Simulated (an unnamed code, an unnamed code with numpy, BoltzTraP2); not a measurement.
# YbI2: Seebeck coefficient, 300 K against p-type doping, fitted and tested on a withheld row

System: YbI2, 1 Yb and 2 I in the cell, space group P-3m1. Cell as run: a = 4.356, b = 4.356, c = 7.108 Å, angles 90.0, 90.0, 120.0°, 3 atoms. From the study “YbI2: band edges, effective masses and transport”.

Method: DFT PBEsol, scalar-relativistic, plane waves, PAW (unnamed code). Settings shared by all rows: cutoff 420 eV. Semilocal functionals usually give gaps that are too small, and light masses that are too light along with them. Spin–orbit coupling is left out, which can shift and split bands of the heavier elements. The run has no spin, although the cell holds d or f elements that can carry moments. If the crystal is layered, the relaxed spacing and all that follows from it lack the dispersion forces that bind the layers.

Boltzmann transport in rigid bands with a constant relaxation time, without phonon drag. Mean of the diagonal.

The table, with one value held back:

| p-type doping (cm⁻³) | Seebeck coefficient, 300 K (μV/K) |
| --- | --- |
| 1.000e17 | 1045.6 |
| 1.000e18 | 880.2 |
| 3.000e18 | 785.8 |
| 1.000e19 | 682.1 |
| 3.000e19 | 587.5 |
| 1.000e20 | ? |
| 3.000e20 | 389.3 |
| 1.000e21 | 286.2 |

What Seebeck coefficient, 300 K should the row at p-type doping = 1.000e20 cm⁻³ hold? Fit a suitable law to the other rows.

**Law.** For a non-degenerate semiconductor the Seebeck coefficient moves by (k/e) ln 10 = 198 μV/K for each decade of carriers, a straight line in log10 n. Only rows with |S| over 200 μV/K (a picked bound, near the onset of degeneracy) and past any maximum of |S| are used. In symbols, S = c0 + c1 log10 n, with Seebeck coefficient, 300 K in μV/K.

**Fit.** Least squares on 7 rows: the means are 19.0616 for log10 n and 665.243 for the value; the sums about the means are Sxx = 11.656 and Sxy = -2241.46. So c1 = Sxy/Sxx = -192.3 and c0 = 665.243 − c1 × 19.0616 = 4330.78.

| p-type doping (cm⁻³) | log10 n | computed | fit | computed − fit |
| --- | --- | --- | --- | --- |
| 1.000e17 | 17 | 1045.6 | 1061.68 | -16.08 |
| 1.000e18 | 18 | 880.2 | 869.38 | 10.82 |
| 3.000e18 | 18.477 | 785.8 | 777.65 | 8.15 |
| 1.000e19 | 19 | 682.1 | 677.08 | 5.02 |
| 3.000e19 | 19.477 | 587.5 | 585.35 | 2.15 |
| 3.000e20 | 20.477 | 389.3 | 393.05 | -3.75 |
| 1.000e21 | 21 | 286.2 | 292.48 | -6.28 |

The slope is -192 μV/K a decade, 97 % of the non-degenerate 198.

**Prediction.** At p-type doping = 1.000e20 cm⁻³, log10 n = 20, so the law predicts 484.78 μV/K. The computed value is 483.8 μV/K, 0.98 below the prediction (0.2 % of it). The row lies between fitted rows, so this is an interpolation. The miss is smaller than the rms residual of the fit, 8.66.

Measured cost of this study's runs, whether or not they are used above (unnamed code, PBEsol, YbI2, 3 atoms, cutoff 420 eV), all on 2 threads of Intel Xeon 6975P-C (Granite Rapids), shared host:

| run | k-mesh | dense mesh | runs | wall time |
| --- | --- | --- | --- | --- |
| SCF | 6×6×4 | – | 1 | 2 s |
| cell relaxation | 9×9×4 | – | 3 | 6.4 to 27 s each |
| SCF, dense-mesh levels and bands, from a saved state | 9×9×4 | 18×18×8 | 1 | 12 s |
| SCF and states at listed k-points, from a saved state | 9×9×4 | – | 1 | 9.9 s |

[Hosts, paths, dates, database ids (printed as entryN), source tags and the programs' standing remarks are cut or masked in the printed files.]
